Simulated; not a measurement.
# Bands by layer and vacuum level of the (111) face of CsCl-type SrCd (slab Sr6Cd5), part 3 of 3

How far below the vacuum do the levels of the (111) face of CsCl-type SrCd (slab Sr6Cd5) lie, and where along the normal do they sit?

DFT, PBEsol, plane-wave PAW, default files, scalar-relativistic (the session's first sound run).

So far, work function, upper face (eV): step 3 (relaxing the atoms) 2.50; step 4 (layer-resolved bands, DOS and potential) 2.48.

**5. With spin–orbit coupling**

This step: DFT, PBEsol, plane-wave PAW, default files, with spin-orbit coupling.

Spin–orbit coupling splits and shifts levels of heavy atoms, so the bands are solved again with spinors.

input.yaml reads:

```yaml
crystal:
  lattice:
    - [5.6610968902, 0.0, 0.0]
    - [2.8305484451, 4.9026537202, 0.0]
    - [0.0, 0.0, 24.5556656378]
  atoms:
    - { symbol: Sr, position: [0.3333333333, 0.3333333333, 0.7333059747] }
    - { symbol: Cd, position: [0.6666666667, 0.6666666667, 0.684600633] }
    - { symbol: Sr, position: [0.0, 0.0, 0.6388874944] }
    - { symbol: Cd, position: [0.3333333333, 0.3333333333, 0.5955255833] }
    - { symbol: Sr, position: [0.6666666667, 0.6666666667, 0.547059061] }
    - { symbol: Cd, position: [0.0, 0.0, 0.5] }
    - { symbol: Sr, position: [0.3333333333, 0.3333333333, 0.452940939] }
    - { symbol: Cd, position: [0.6666666667, 0.6666666667, 0.4044744167] }
    - { symbol: Sr, position: [0.0, 0.0, 0.3611125056] }
    - { symbol: Cd, position: [0.3333333333, 0.3333333333, 0.315399367] }
    - { symbol: Sr, position: [0.6666666667, 0.6666666667, 0.2666940253] }
kpoints:
  mp_grid: { grid: [12, 12, 1] }
  band_path:
    path:
      - [0.6666666666667, 0.3333333333333, 0.0]
      - [0.0, 0.0, 0.0]
      - [0.5, 0.0, 0.0]
      - [0.6666666666667, 0.3333333333333, 0.0]
    npoints: 20
scf:
  occupations: { method: fermi_dirac, width: 0.05 }
  n_extra_bands: 44
hamiltonian:
  xc: pbesol
  pseudopotentials: { kind: paw_fr }
output:
  forces: true
  write_potential: true
  volumetric_format: []
  fatbands: true
magnetization:
  noncollinear: true
  spin_orbit: true
```

On the command line:

```console
> dft run input.yaml --threads 4 --pin off --max-ram 14336MiB --backend cpu --events-out ev --progress --plain --runs-dir out
```

Numbers of over 12 decimals in the logs are rounded to 6 here.

Log:

```text
[...]
non-collinear run that drives no moment, with spin-orbit: no starting moment large enough to seed its density (crystal.atoms[].spin), no starting occupations that ask for one, no magnetisation constraint and no magnetic field, so the semilocal B_xc is pinned to zero
Crystal: 11 atoms, lattice volume = 681.528 Å³
Basis set: ecut = 420 eV, 13355 PW (Γ), exchange–correlation on 80×80×360 points (8 copies of the dense FFT grid, shifted against one another)
Bands: 204, of which v1, the nominal top of the filled ones, is band 160 counted from 1 (159 counted from 0)
Symmetry: 12 space group operations + 12 with time reversal
[...]
k-points: 19 of 144
Projection manifold: j_resolved (fully-relativistic pseudo-atomic orbitals)
[...]
SCF iter   1: F=—  HF=-61894.405952 eV  |F-HF|=—  |Δ(HF+E_count)|=         —  Δρ=1.84e-2  dr2=1.94e1  dr2_m=0.00e0 (ungated)  ethr=3.10e-3  |M|=0.00e0 ∫|m|=0.00e0 μB  |m|>n=0.0e0 m-floor=0.0e0 τ_xc=0.0e0  β_m=1.00  ⟨swp⟩=11.6  Hψ=11016  notcnv=0  defer=124
[...]
spin=Noncollinear: LDOS preconditioning applied to the charge; magnetization (m_x, m_y, m_z) channels mix plain (no charge-response kernel on spin).
SCF iter   2: F=—  HF=-61893.205101 eV  |F-HF|=—  |Δ(HF+E_count)|=    1.20e0  Δρ=2.42e-2  dr2=4.41e0  dr2_m=0.00e0 (ungated)  ethr=3.10e-3  |M|=0.00e0 ∫|m|=0.00e0 μB  |m|>n=0.0e0 m-floor=0.0e0 τ_xc=0.0e0  β_m=0.76  ⟨swp⟩=5.1  Hψ=4150  notcnv=0  defer=460
[...]
SCF iter  10: F=-61892.071613 eV  HF=-61892.071613 eV  |F-HF|=6.71e-8  |Δ(HF+E_count)|=   7.20e-8  Δρ=2.10e-6  dr2=7.67e-8  dr2_m=0.00e0 (ungated)  ethr=6.25e-11  |M|=0.00e0 ∫|m|=0.00e0 μB  |m|>n=0.0e0 m-floor=0.0e0 τ_xc=0.0e0  ⟨swp⟩=21.3  Hψ=18426  notcnv=0
SCF 1 converged in 10 iterations: F = -61892.071613 eV  dr2 = 7.67e-8
[...]
SCF converged after 10 iterations
Magnetization: |M| = 0.0000 μB,  M = (+0.0000, +0.0000, +0.0000) μB
Absolute magnetization: 0.0000 μB (∫|m|)
  site 0: m = (+0.0000, +0.0000, +0.0000) μB, |m| = 0.0000 μB  (R = 1.40 Å)
  site 1: m = (+0.0000, +0.0000, +0.0000) μB, |m| = 0.0000 μB  (R = 1.39 Å)
  site 2: m = (+0.0000, +0.0000, +0.0000) μB, |m| = 0.0000 μB  (R = 1.41 Å)
  site 3: m = (+0.0000, +0.0000, +0.0000) μB, |m| = 0.0000 μB  (R = 1.40 Å)
  site 4: m = (+0.0000, +0.0000, +0.0000) μB, |m| = 0.0000 μB  (R = 1.39 Å)
  site 5: m = (+0.0000, +0.0000, +0.0000) μB, |m| = 0.0000 μB  (R = 1.41 Å)
  site 6: m = (+0.0000, +0.0000, +0.0000) μB, |m| = 0.0000 μB  (R = 1.39 Å)
  site 7: m = (+0.0000, +0.0000, +0.0000) μB, |m| = 0.0000 μB  (R = 1.40 Å)
  site 8: m = (+0.0000, +0.0000, +0.0000) μB, |m| = 0.0000 μB  (R = 1.41 Å)
  site 9: m = (+0.0000, +0.0000, +0.0000) μB, |m| = 0.0000 μB  (R = 1.39 Å)
  site 10: m = (+0.0000, +0.0000, +0.0000) μB, |m| = 0.0000 μB  (R = 1.40 Å)
Free energy (F): -61892.071613 eV
[...]
Internal energy: -61891.994830 eV  (E = F + TS)
E sigma→0 (E₀):  -61892.033222 eV
Entropy (-TS):   -0.076782 eV (-6.980 meV/atom)
Fermi energy:    3.611554 eV
[...]
--- Forces (eV/Å), atoms counted from 1 ---
  atom   1  Sr     0.00000000     0.00000000    -0.00507547
  atom   2  Cd     0.00000000    -0.00000000     0.00382018
  atom   3  Sr     0.00000000     0.00000000     0.00639621
  atom   4  Cd     0.00000000    -0.00000000    -0.00137857
  atom   5  Sr     0.00000000    -0.00000000    -0.09296103
  atom   6  Cd    -0.00000000     0.00000000     0.00000000
  atom   7  Sr    -0.00000000     0.00000000     0.09296103
  atom   8  Cd     0.00000000     0.00000000     0.00137857
  atom   9  Sr     0.00000000    -0.00000000    -0.00639621
  atom  10  Cd     0.00000000     0.00000000    -0.00382018
  atom  11  Sr     0.00000000    -0.00000000     0.00507547
  max |Σ_I F_I| component: 5.20e-18 eV/Å
--- Band table (eV; the first three rows and the last of 19) ---
  k-point 0: bands = [... 156 lower, 3.4257, 3.4257, 3.6573, 3.6573, 3.9535, 3.9535, 4.0830, 4.0830, ... 40 higher]
  k-point 1: bands = [... 156 lower, 3.3991, 3.3991, 3.6622, 3.6622, 3.9649, 3.9649, 4.0386, 4.0386, ... 40 higher]
  k-point 2: bands = [... 156 lower, 3.2923, 3.2923, 3.4616, 3.4616, 3.8600, 3.8600, 4.0481, 4.0481, ... 40 higher]
  k-point 18: bands = [... 156 lower, 3.1192, 3.1192, 3.1608, 3.1608, 4.0497, 4.0497, 4.2203, 4.2203, ... 40 higher]
```

The job ended after 33 min (4 threads of Arm Neoverse V1, shared host; peak memory 11 GiB).

Numbers from this step:

| Property | Result |
| --- | --- |
| free energy | -61892.0716 eV |
| energy at zero smearing | -61892.0332 eV |
| smearing term TS | 0.07678 eV |
| Fermi energy | 3.612 eV |

The electronic bands at the labelled points (eV, zero at the Fermi level; # counts the bands kept):

```
  point    #19    #20    #21    #22    #23    #24   #25   #26
      K  -0.49  -0.49  -0.45  -0.45   0.44   0.44  0.61  0.61
halfway  -0.39  -0.39  -0.20  -0.20  -0.07  -0.07  0.36  0.36
      Γ  -0.19  -0.19   0.05   0.05   0.34   0.34  0.47  0.47
halfway  -0.32  -0.32  -0.16  -0.16  -0.06  -0.06  0.45  0.45
      M  -0.15  -0.15   0.00   0.00   0.10   0.10  0.30  0.30
halfway  -0.33  -0.33  -0.26  -0.26   0.36   0.36  0.44  0.44
      K  -0.49  -0.49  -0.45  -0.45   0.44   0.44  0.61  0.61
```

Side by side:

```
                      quantity  this run  base run  difference
work function, upper face (eV)    2.4805    2.4814     -9.0e-4
work function, lower face (eV)    2.4805    2.4814     -9.0e-4
```

Of the bands kept, 4 cross the Fermi level on this path (spinor bands, one electron each).

**6. Density and potential on the grid**

This step: DFT, PBEsol, plane-wave PAW, default files, scalar-relativistic.

The density, the localisation function and the potential are written on the grid, to look at the bonding.

input.yaml, as its differences from that of step 5:

```diff
@@ -19,22 +19,13 @@
   mp_grid: { grid: [12, 12, 1] }
-  band_path:
-    path:
-      - [0.6666666666667, 0.3333333333333, 0.0]
-      - [0.0, 0.0, 0.0]
-      - [0.5, 0.0, 0.0]
-      - [0.6666666666667, 0.3333333333333, 0.0]
-    npoints: 20
 scf:
   occupations: { method: fermi_dirac, width: 0.05 }
-  n_extra_bands: 44
+  n_extra_bands: 10
 hamiltonian:
   xc: pbesol
-  pseudopotentials: { kind: paw_fr }
+  pseudopotentials: { kind: paw }
 output:
   forces: true
+  write_density: true
   write_potential: true
-  volumetric_format: []
-  fatbands: true
-magnetization:
-  noncollinear: true
-  spin_orbit: true
+  elf: true
+  volumetric_format: npy
```

Log:

```text
[...]
Crystal: 11 atoms, lattice volume = 681.528 Å³
Basis set: ecut = 420 eV, 13355 PW (Γ), exchange–correlation on 80×80×360 points (8 copies of the dense FFT grid, shifted against one another)
Bands: 90, of which v1, the nominal top of the filled ones, is band 80 counted from 1 (79 counted from 0)
Symmetry: 12 space group operations
[...]
k-points: 19 of 144
[...]
SCF iter   1: F=—  HF=-61875.240823 eV  |F-HF|=—  |Δ(HF+E_count)|=         —  Δρ=2.07e-3  dr2=3.73e-2  ethr=1.77e-3  ⟨swp⟩=12.1  Hψ=8629  notcnv=0
[...]
SCF iter   8: F=-61875.253958 eV  HF=-61875.253958 eV  |F-HF|=3.69e-8  |Δ(HF+E_count)|=   2.56e-7  Δρ=1.78e-6  dr2=6.47e-8  ethr=6.25e-11  ⟨swp⟩=13.9  Hψ=15715  notcnv=0
SCF 1 converged in 8 iterations: F = -61875.253958 eV  dr2 = 6.47e-8
[...]
SCF converged after 8 iterations
Free energy (F): -61875.253958 eV
[...]
Internal energy: -61875.177155 eV  (E = F + TS)
E sigma→0 (E₀):  -61875.215557 eV
Entropy (-TS):   -0.076803 eV (-6.982 meV/atom)
Fermi energy:    3.612844 eV
[...]
--- Forces (eV/Å), atoms counted from 1 ---
  atom   1  Sr    -0.00000000     0.00000000     0.00025755
  atom   2  Cd    -0.00000000    -0.00000000     0.00530528
  atom   3  Sr     0.00000000     0.00000000     0.00800140
  atom   4  Cd     0.00000000    -0.00000000    -0.00277867
  atom   5  Sr     0.00000000    -0.00000000    -0.09353244
  atom   6  Cd     0.00000000     0.00000000     0.00000000
  atom   7  Sr     0.00000000     0.00000000     0.09353244
  atom   8  Cd     0.00000000     0.00000000     0.00277867
  atom   9  Sr     0.00000000    -0.00000000    -0.00800140
  atom  10  Cd    -0.00000000     0.00000000    -0.00530528
  atom  11  Sr    -0.00000000    -0.00000000    -0.00025755
  max |Σ_I F_I| component: 7.63e-17 eV/Å
--- Band table (eV; the first three rows and the last of 19) ---
  k-point 0: bands = [... 76 lower, 2.9595, 3.3649, 3.3649, 3.6556, 4.0215, 4.0215, 4.1040, 4.6340, ... 6 higher]
  k-point 1: bands = [... 76 lower, 2.9923, 3.1959, 3.3894, 3.6683, 3.9738, 4.0282, 4.2581, 4.3755, ... 6 higher]
  k-point 2: bands = [... 76 lower, 3.0674, 3.0863, 3.2961, 3.4576, 3.8662, 4.0460, 4.3328, 4.5476, ... 6 higher]
  k-point 18: bands = [... 76 lower, 2.2777, 2.5464, 3.1411, 3.1411, 4.0530, 4.2265, 4.2265, 4.4125, ... 6 higher]
```

Wall time 26 s (4 threads); peak memory 2 GiB; 1.7 min of CPU time.

Numbers from this step:

```yaml
free_energy: -61875.2540 eV
energy_at_zero_smearing: -61875.2156 eV
smearing_term_ts: 0.07680 eV
fermi_energy: 3.613 eV
```

Electrostatic potential energy in the ca plane at fractional y = 0.333, with atoms of Sr and Cd within 0.2 Å of it. With pseudopotentials it is smooth inside the atoms' cores, unlike the true potential.

Values in eV, 8 rows by 16 columns, each cell a mean:
```
  6   6   6   6   6   5   4   4   5   5   6   6   5   4   5   4
  6   6   6   6   6   5   3   4   4   4   6   7   5   4   4   4
  6   6   6   6   6   5   5   5   5   5   5   5   5   5   5   5
  6   6   6   6   6   6   6   0   2   5   0  -3   4   6   0   3
  6   6   6   6   7   7   3 -19 -13   3 -15 -26  -1   1 -21 -10
  6   6   6   6   7   7   2 -23 -17   3 -19 -28  -3  -1 -25 -14
  6   6   6   6   6   7   5  -7  -3   5  -5 -13   2   4  -8  -1
  6   6   6   6   6   6   5   5   5   6   4   4   5   6   5   5
```
Columns run along c (16.0 Å, from fractional 0.00 to 0.65 of the cell; values clipped at the 3rd and 97th percentile), rows up along a (5.7 Å). Atoms in or near the plane, at fractional coordinates: Cd at (0.60, 0.33), Sr at (0.45, 0.33), Cd at (0.32, 0.33).

Valence density in the ca plane at fractional y = 0.333, with atoms of Sr and Cd within 0.2 Å of it. It is the smooth field of the valence electrons, not physical close to the nuclei.

Ten steps, logarithmic in the rise over the least value, from '0' (0 e/Å³) to '9' (22 e/Å³), each cell a mean:
```
00000000000000000000000000000000000000000000
00000000000000000000000000000000000000000000
00000000000000000000000000000000000000000000
00000000000000000000000000000000000000000000
00000000000000000000000000000000000000000000
00000000000000000000000000000000000000000000
00000000000000000001111100000111100000111110
00000000000000000012344210001333210001234421
00000000000000000014787420012455420001478741
00000000000000000025899621013555531012589962
00000000000000000015898521013555521002589852
00000000000000000013565310002344310001356531
00000000000000000001222110000122100000122211
00000000000000000000111000000000000000011100
00000000000000000000000000000000000000000000
```
Columns run along c (16.0 Å, from fractional 0.00 to 0.65 of the cell), rows up along a (5.7 Å). Atoms in or near the plane, at fractional coordinates: Cd at (0.60, 0.33), Sr at (0.45, 0.33), Cd at (0.32, 0.33).

ELF in the ca plane at fractional y = 0.333, with atoms of Sr and Cd within 0.2 Å of it. It is the smooth field of the valence electrons, not physical close to the nuclei.

Ten even steps from '0' (0.00) to '9' (0.85), each cell a mean:
```
00000000000122111112232222234444433221122211
00000000001111110001111111233444433211111111
00000000001111100000111111233444433211000001
00000000000111111111222111233444433211111111
00000000000122221223343222333333333322223222
00000000000122333344444333321111122333333333
00000000000112344443333333211233101343332233
00000000000112344432343233203799720233234323
00000000000012344323576422117988961132357642
00000000000012334324798532129823982132479842
00000000000012334324687422128955971132468742
00000000000012344333454323115999941233345432
00000000000112344433232233201466411243223223
00000000000112334444433333321011012334333333
00000000000122222234444333333222233333333333
```
Columns run along c (16.0 Å, from fractional 0.00 to 0.65 of the cell), rows up along a (5.7 Å). Atoms in or near the plane, at fractional coordinates: Cd at (0.60, 0.33), Sr at (0.45, 0.33), Cd at (0.32, 0.33).

**7. Constant-energy maps**

Analysers record intensity over the zone at fixed energy, so the same weights are taken on a square grid of wave vectors.

input.yaml, as its differences from that of step 6:

```diff
@@ -21,3 +21,3 @@
   occupations: { method: fermi_dirac, width: 0.05 }
-  n_extra_bands: 10
+  n_extra_bands: 22
 hamiltonian:
@@ -27,5 +27,20 @@
   forces: true
-  write_density: true
   write_potential: true
-  elf: true
-  volumetric_format: npy
+  volumetric_format: []
+  eigenstates:
+    kpoints:
+      - [0.2837117, 0.021532, 0.0]
+      - [0.3553405, 0.0573464, 0.0]
+      - [0.4269694, 0.0931608, 0.0]
+      - [0.4985982, 0.1289752, 0.0]
+      - [-0.429773, 0.1647897, 0.0]
+      - [-0.3581441, 0.2006041, 0.0]
+      # [... 113 more points ...]
+      - [-0.0716288, -0.0358144, 0.0]
+      - [0.0, 0.0, 0.0]
+    e_range: [-3.0, 1.5]
+    unfold:
+      supercell_matrix: [[1, 0, 0], [0, 1, 0], [0, 0, 1]]
+      layers:
+        axis: 3
+        edges: [0.103798, 0.382793, 0.3839, 0.6161, 0.617206, 0.896201]
```

Log:

```text
[...]
Crystal: 11 atoms, lattice volume = 681.528 Å³
Basis set: ecut = 420 eV, 13355 PW (Γ), exchange–correlation on 80×80×360 points (8 copies of the dense FFT grid, shifted against one another)
Bands: 102, of which v1, the nominal top of the filled ones, is band 80 counted from 1 (79 counted from 0)
Symmetry: 12 space group operations
[...]
k-points: 19 of 144
[...]
SCF iter   1: F=—  HF=-61875.243464 eV  |F-HF|=—  |Δ(HF+E_count)|=         —  Δρ=2.08e-3  dr2=3.58e-2  ethr=1.77e-3  ⟨swp⟩=10.8  Hψ=9882  notcnv=0  defer=47
[...]
SCF iter   9: F=-61875.253958 eV  HF=-61875.253958 eV  |F-HF|=1.02e-8  |Δ(HF+E_count)|=   1.43e-8  Δρ=1.13e-6  dr2=1.55e-8  ethr=6.25e-11  ⟨swp⟩=19.2  Hψ=15573  notcnv=0
SCF 1 converged in 9 iterations: F = -61875.253958 eV  dr2 = 1.55e-8
[...]
SCF converged after 9 iterations
Free energy (F): -61875.253958 eV
[...]
Internal energy: -61875.177156 eV  (E = F + TS)
E sigma→0 (E₀):  -61875.215557 eV
Entropy (-TS):   -0.076802 eV (-6.982 meV/atom)
Fermi energy:    3.612772 eV
[...]
--- Forces (eV/Å), atoms counted from 1 ---
  atom   1  Sr     0.00000000     0.00000000     0.00024942
  atom   2  Cd     0.00000000     0.00000000     0.00529729
  atom   3  Sr     0.00000000     0.00000000     0.00799201
  atom   4  Cd     0.00000000    -0.00000000    -0.00277119
  atom   5  Sr     0.00000000    -0.00000000    -0.09354354
  atom   6  Cd     0.00000000     0.00000000     0.00000000
  atom   7  Sr     0.00000000     0.00000000     0.09354354
  atom   8  Cd     0.00000000     0.00000000     0.00277119
  atom   9  Sr    -0.00000000    -0.00000000    -0.00799201
  atom  10  Cd     0.00000000     0.00000000    -0.00529729
  atom  11  Sr     0.00000000    -0.00000000    -0.00024942
  max |Σ_I F_I| component: 8.10e-18 eV/Å
--- Band table (eV; the first three rows and the last of 19) ---
  k-point 0: bands = [... 76 lower, 2.9594, 3.3649, 3.3649, 3.6556, 4.0214, 4.0214, 4.1040, 4.6339, ... 18 higher]
  k-point 1: bands = [... 76 lower, 2.9922, 3.1959, 3.3893, 3.6682, 3.9738, 4.0281, 4.2581, 4.3754, ... 18 higher]
  k-point 2: bands = [... 76 lower, 3.0673, 3.0863, 3.2961, 3.4576, 3.8662, 4.0459, 4.3327, 4.5476, ... 18 higher]
  k-point 18: bands = [... 76 lower, 2.2776, 2.5463, 3.1410, 3.1410, 4.0529, 4.2264, 4.2264, 4.4125, ... 18 higher]
```

It took 3 min on 4 threads; peak memory 4.1 GiB.

A(k, E = +0.00 eV), top over kx and ky. Zero: Fermi level; centre [0, 0, 0]; axes [1, 0, 0], [0, 1, 0].

Values in eV⁻¹, 12 rows by 16 columns, each cell a mean:
```
1.47 1.62 1.33 0.47 0.54 0.94 1.29 2.31 2.31 1.29 0.94 0.54 0.47 1.33 1.62 1.47
1.37 1.30 1.31 0.44 0.30 0.41 0.85 1.92 1.92 0.85 0.41 0.30 0.44 1.31 1.30 1.37
1.49 1.80 1.45 0.65 0.72 1.09 1.38 2.20 2.20 1.38 1.09 0.72 0.65 1.45 1.80 1.49
1.94 2.21 1.96 1.86 1.82 1.50 1.39 1.41 1.41 1.39 1.50 1.82 1.86 1.96 2.21 1.94
1.12 0.97 1.30 2.20 1.67 1.45 1.24 1.08 1.08 1.24 1.45 1.67 2.20 1.30 0.97 1.12
0.42 0.36 1.01 1.38 1.45 1.41 0.88 1.06 1.06 0.88 1.41 1.45 1.38 1.01 0.36 0.42
0.42 0.36 1.01 1.38 1.45 1.41 0.88 1.06 1.06 0.88 1.41 1.45 1.38 1.01 0.36 0.42
1.12 0.97 1.30 2.20 1.67 1.45 1.24 1.08 1.08 1.24 1.45 1.67 2.20 1.30 0.97 1.12
1.94 2.21 1.96 1.86 1.82 1.50 1.39 1.41 1.41 1.39 1.50 1.82 1.86 1.96 2.21 1.94
1.49 1.80 1.45 0.65 0.72 1.09 1.38 2.20 2.20 1.38 1.09 0.72 0.65 1.45 1.80 1.49
1.37 1.30 1.31 0.44 0.30 0.41 0.85 1.92 1.92 0.85 0.41 0.30 0.44 1.31 1.30 1.37
1.47 1.62 1.33 0.47 0.54 0.94 1.29 2.31 2.31 1.29 0.94 0.54 0.47 1.33 1.62 1.47
```
Columns: kx (Å⁻¹) from -0.795 to 0.795; rows upwards: ky (Å⁻¹) from -0.795 to 0.795.

A(k, E = -0.50 eV), top over kx and ky. Zero: Fermi level; centre [0, 0, 0]; axes [1, 0, 0], [0, 1, 0].

Ten even steps from '0' (0.42 eV⁻¹) to '9' (2.32 eV⁻¹):
```
642115022232220511246
764523021414120325467
678006451303154600876
753433021414120334357
542205022242220502245
643251386545683152346
321012376767673210123
314334687878786433413
051124577666775421150
033535875424578535330
460077696222696770064
033535875424578535330
051124577666775421150
314334687878786433413
321012376767673210123
643251386545683152346
542205022242220502245
753433021414120334357
678006451303154600876
764523021414120325467
642115022232220511246
```
Columns: kx (Å⁻¹) from -0.795 to 0.795; rows upwards: ky (Å⁻¹) from -0.795 to 0.795.

Levels are drawn here with a half width of 0.1 eV, so heights of A(k,E) don't compare between steps with other widths.

In the map at +0.00 eV the intensity peaks 0.56 Å⁻¹ from the map's centre (the map runs past the first zone), and 77 % of the points pass 30 % of that peak; the grid step of 0.08 Å⁻¹ is coarse against sharp contours.

**8. What came out**

```json
{
 "work function": "2.48 eV",
 "states held at the top": "2.91 eV at M (47 % on each face); 2.95 eV at M (48 % on each face)",
 "Cd 4d centre of the filled part above −10 eV, from the plotted curve, middle": "-8.48 eV"
}
```

In words: The Fermi level of the (111) face of CsCl-type SrCd (slab Sr6Cd5) lies 2.48 eV below the vacuum. 2 levels of weight over 0.3 between −3.0 and 3.0 eV at the labelled points keep to the outer layers (over 36 % in the top region, under 6 % in the middle), as surface states do; of these the nearest to the zero is at 2.91 eV (M), an empty state that only inverse or two-photon photoemission would see. At 21.2 eV the valence spectrum has its highest listed peak within 10.8 eV at 8.4 eV (Cd 4d). At 1486.7 eV the valence spectrum has its highest listed peak within 13 eV at 8.4 eV (Cd 4d). The shell named is the one with most of the intensity, cross sections included, not always the one with most states there. With spin-orbit coupling on, the work function stays within 0.02 eV. Semilocal functionals put filled localised shells such as Cd 4d too near the top of the filled states. Small or evenly spaced maxima in the DOS and spectra can be ripples of the k-mesh or the slab's few quantum-well levels. The slab's own atoms span 11.5 Å, so bulk bands appear as a few quantum-well levels, and states of the two faces can mix.

[Logs are printed without paths, hosts, clocks, repeated set-up lines and the standing remarks that a program may print on its own settings, such as how far it seeks lower states.]

[Hosts, paths, dates, database ids (printed as entryN), source tags and the programs' standing remarks are cut or masked in the printed files.]

[Maps of the electrostatic potential energy from the program leave out the sawtooth potential of an applied field or a dipole correction, so their vacuum need not be flat; work functions include it.]
